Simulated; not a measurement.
# Starting-point dependence of the GW gap of CeO2 (Fm-3m)

How much of the starting functional survives in the G0W0 gap of CeO2 (Fm-3m)?

Program: an electronic-structure code. Level of theory: G0W0 on several functionals, plane waves, PAW. Results are calculated unless marked as measured.

Report form: the programs' logs are mostly left out.

In doubt: the elements are of a kind flagged for part-filled d or f shells, though by formal charges that shell is empty here, so the flag may not apply; masses and optical values from hybrid runs of this build are listed as unsure (step 4), which bears on the screening that GW takes from such a start.

**1. Starting point**

Symmetry: Fm-3m, No. 225, cubic system. Conventional cell: a = 5.407 Å, b = 5.407 Å, c = 5.407 Å, α = 90.00°, β = 90.00°, γ = 90.00°. Nearest to Ce lie 8 O at 2.34 Å. O has 4 Ce at 2.34 Å nearest. Farther neighbours and most contacts between anions are not listed.

As a file:

```cif
data_structure
_symmetry_space_group_name_H-M 'Fm-3m'
_symmetry_Int_Tables_number 225
_cell_length_a 5.4073
_cell_length_b 5.4073
_cell_length_c 5.4073
_cell_angle_alpha 90.000
_cell_angle_beta 90.000
_cell_angle_gamma 90.000
_cell_volume 158.10
loop_
_atom_site_label
_atom_site_type_symbol
_atom_site_symmetry_multiplicity
_atom_site_Wyckoff_symbol
_atom_site_fract_x
_atom_site_fract_y
_atom_site_fract_z
_atom_site_occupancy
Ce1 Ce 4 a 0.00000 0.00000 0.00000 1
O1 O 8 c 0.25000 0.75000 0.75000 1
```

The cell and positions come from the Crystallography Open Database and are kept as given unless a step says otherwise. Spin-orbit coupling is left out unless a step names it.

**2. G0W0 on LDA**

Now the one-shot GW correction: screening in the RPA, then the self-energy of the levels asked for. This step takes PAW set soft_1 files.

This step: G0W0 on LDA, plane waves, PAW; PAW set soft_1.

input.yaml reads:

```yaml
crystal:
  lattice:
    - [0.0, 2.70365, 2.70365]
    - [2.70365, 0.0, 2.70365]
    - [2.70365, 2.70365, 0.0]
  atoms:
    - { symbol: Ce, position: [0.0, 0.0, 0.0] }
    - { symbol: O, position: [0.25, 0.25, 0.25] }
    - { symbol: O, position: [0.75, 0.75, 0.75] }
kpoints:
  mp_grid: { grid: [6, 6, 6] }
hamiltonian:
  xc: lda
  pseudopotentials: { kind: paw, paw: { folder: soft_1 }, xc_functional: pbe }
scf:
  occupations: { method: fixed }
gw:
  n_empty_bands: 117
  ecut_chi: 120
  qp_bands: [v2, c2]
  qp_kpoints: band_edges
  screening: { model: contour_deformation }
```

Run with:

```sh
$ dft run input.yaml --threads 3 --pin off --max-ram 92160MiB --backend cuda --events-out ev --progress --plain --runs-dir out --devices 1 --max-vram 13GiB
```

The job ended after 16 s (1 × NVIDIA H100 80GB HBM3 (shared by 6 runs) with 3 threads of AMD EPYC 7R13 (Zen 3), shared host; peak memory 1.1 GiB; 21 s of CPU time).

This step gave:

```
bands summed                                 : 129
RPA ε∞ on this mesh (eigenvalues)            : 7.831, 7.831, 7.831
plane waves in the screening matrix          : 113
q-points in the mesh                         : 216
G0W0 gap on the mesh                         : 3.747 eV
k of the valence top                         : 0, 0.1667, -0.1667
k of the conduction bottom                   : 0, 0, -0.5
starting gap on the mesh                     : 2.037 eV
Z at the valence top                         : 0.6839
Z at the conduction bottom                   : 0.5824
least direct G0W0 gap on the computed points : 3.835 eV
```

The gap on the mesh goes from 2.04 eV to 3.75 eV, a correction of +1.71 eV, though a band edge has moved to another state. The program marks an edge row as in doubt.

**3. G0W0 on PBE**

The same correction from a different start measures what one shot leaves open.

This step: G0W0 on PBE, plane waves, PAW; PAW set soft_1.

input.yaml, as its differences from that of step 2:

```diff
@@ -12,4 +12,4 @@
 hamiltonian:
-  xc: lda
-  pseudopotentials: { kind: paw, paw: { folder: soft_1 }, xc_functional: pbe }
+  xc: pbe
+  pseudopotentials: { kind: paw, paw: { folder: soft_1 } }
 scf:
```

The job ended after 18 s (1 × NVIDIA H100 80GB HBM3 (shared by 6 runs) with 3 threads; peak memory 1.1 GiB; 20 s of CPU time).

This step gave:

```yaml
bands_summed: 129
rpa_eps_infinity_on_this_mesh_eigenvalues: 7.622, 7.622, 7.622
plane_waves_in_the_screening_matrix: 113
q_points_in_the_mesh: 216
g0w0_gap_on_the_mesh: 3.831 eV
k_of_the_valence_top: 0, 0.1667, -0.1667
k_of_the_conduction_bottom: 0, 0, -0.5
starting_gap_on_the_mesh: 2.082 eV
z_at_the_valence_top: 0.6843
z_at_the_conduction_bottom: 0.5817
least_direct_g0w0_gap_on_the_computed_points: 3.919 eV
```

Against the run with 6×6×6 mesh, 117 empty bands, screening to 120 eV, PAW set soft_1 files on LDA, the gap moves by +0.08 eV, while the start moved by +0.04 eV.

**4. G0W0 on HSE06**

This step: G0W0 on HSE06, plane waves, PAW; PAW set soft_1.

input.yaml, as its differences from that of step 3:

```diff
@@ -12,3 +12,3 @@
 hamiltonian:
-  xc: pbe
+  xc: hse06
   pseudopotentials: { kind: paw, paw: { folder: soft_1 } }
```

Run time: 36 s. Hardware: 1 × NVIDIA H100 80GB HBM3 (shared by 6 runs) with 3 threads; peak memory 1.4 GiB.

Numbers from this step:

| Item | Value |
| --- | --- |
| bands summed | 129 |
| RPA ε∞ on this mesh (eigenvalues) | 4.962, 4.962, 4.962 |
| plane waves in the screening matrix | 113 |
| G0W0 gap on the mesh | 4.594 eV |
| k of the valence top | 0.1667, 0.3333, -0.5 |
| k of the conduction bottom | 0, 0, -0.5 |
| starting gap on the mesh | 3.724 eV |
| least direct G0W0 gap on the computed points | 4.728 eV |

Against the run with 6×6×6 mesh, 117 empty bands, screening to 120 eV, PAW set soft_1 files on PBE, the gap moves by +0.76 eV, while the start moved by +1.64 eV.

**5. The starts together**

All on the 6×6×6 mesh with 117 empty bands and screening to 120 eV. Times are wall times on 1 × NVIDIA H100 80GB HBM3 (shared by 6 runs) with 3 threads of AMD EPYC 7R13 (Zen 3), shared host, good to a factor of about two.

```csv
start,starting gap (eV),shift (eV),G0W0 gap (eV),RPA ε∞ (harmonic mean),"Z (valence, conduction)",time
LDA,2.04,+1.71,3.75,7.83,"0.68, 0.58",16 s
PBE,2.08,+1.75,3.83,7.62,"0.68, 0.58",18 s
HSE06,3.72,+0.87,4.59,4.96,"0.76, 0.66",36 s
```

How the two edges are built up, in eV (the quasiparticle level is the starting level plus Σx plus Σc less Vxc):

```csv
run,edge,start,Σx,Σc,Vxc,Z,QP
LDA,valence top,10.24,-26.26,3.26,-23.42,0.68,10.67
LDA,conduction bottom,12.40,-23.16,-11.77,-36.94,0.58,14.41
PBE,valence top,10.62,-26.31,3.38,-23.22,0.68,10.90
PBE,conduction bottom,12.81,-23.20,-11.53,-36.65,0.58,14.73
HSE06,valence top,9.90,-26.22,3.89,-22.87,0.76,10.44
HSE06,conduction bottom,13.62,-22.32,-9.62,-33.34,0.66,15.03
```

For a hybrid start, Vxc holds its share of exact exchange. Where G0W0 reorders the edges (LDA and PBE), the two states listed lie further apart at the start than the starting gap.

**6. Summary of results**

- G0W0@LDA: 3.75 eV (start 2.04 eV)
- G0W0@PBE: 3.83 eV (start 2.08 eV)
- G0W0@HSE06: 4.59 eV (start 3.72 eV)
- known limits: not at the basis limit; f levels unsure; no spin polarisation; f levels unsure; no spin-orbit coupling

What this shows: The starting gaps span 1.69 eV and the G0W0 gaps 0.85 eV. Between LDA and HSE06, 0.85 eV of the 1.69 eV survives, 50 %. HSE06 screens less than LDA (ε∞ 4.96 against 7.83). Of the 0.85 eV by which its G0W0 gap is higher, the correlation part gives +1.52 eV, and exchange with the one-particle terms, which follow the orbitals, −0.68 eV. The smallest correction, +0.87 eV, is on HSE06, the start nearest to reproducing itself. Bands and cutoff are finite, so the gap is not at the basis limit. The miss can reach some tenths of an eV and take either sign; the mesh is an error of its own. Empty 4f levels lie among the conduction bands. Their place in the start is unsure; it enters the screening, and the edge itself where they lie low. The runs have no spin polarisation. For a closed low-spin shell that is the natural state; where a d or f shell is open it is a constraint, and the gap is then not the crystal's own. The compound holds f electrons or empty f levels, where one-shot G0W0 is unsure. The many-body steps are scalar-relativistic: spin-orbit coupling is not in them. The program marks a band-edge row as in doubt, so the gap is less sure than its digits.

[Paths, hosts, dates, memory and timing lines, banners, echoed tables and standing remarks are left out of the program output.]

[Logs are printed without paths, hosts, clocks, repeated set-up lines and the standing remarks that a program may print on its own settings, such as how far it seeks lower states.]

[Runs of the session that timed out or met a known fault of the program may be left out.]

[Cells called generated may have been cut or substituted from an entry of the Crystallography Open Database or the Materials Project.]

[Hosts, paths, dates, database ids (printed as entryN), source tags and the programs' standing remarks are cut or masked in the printed files.]
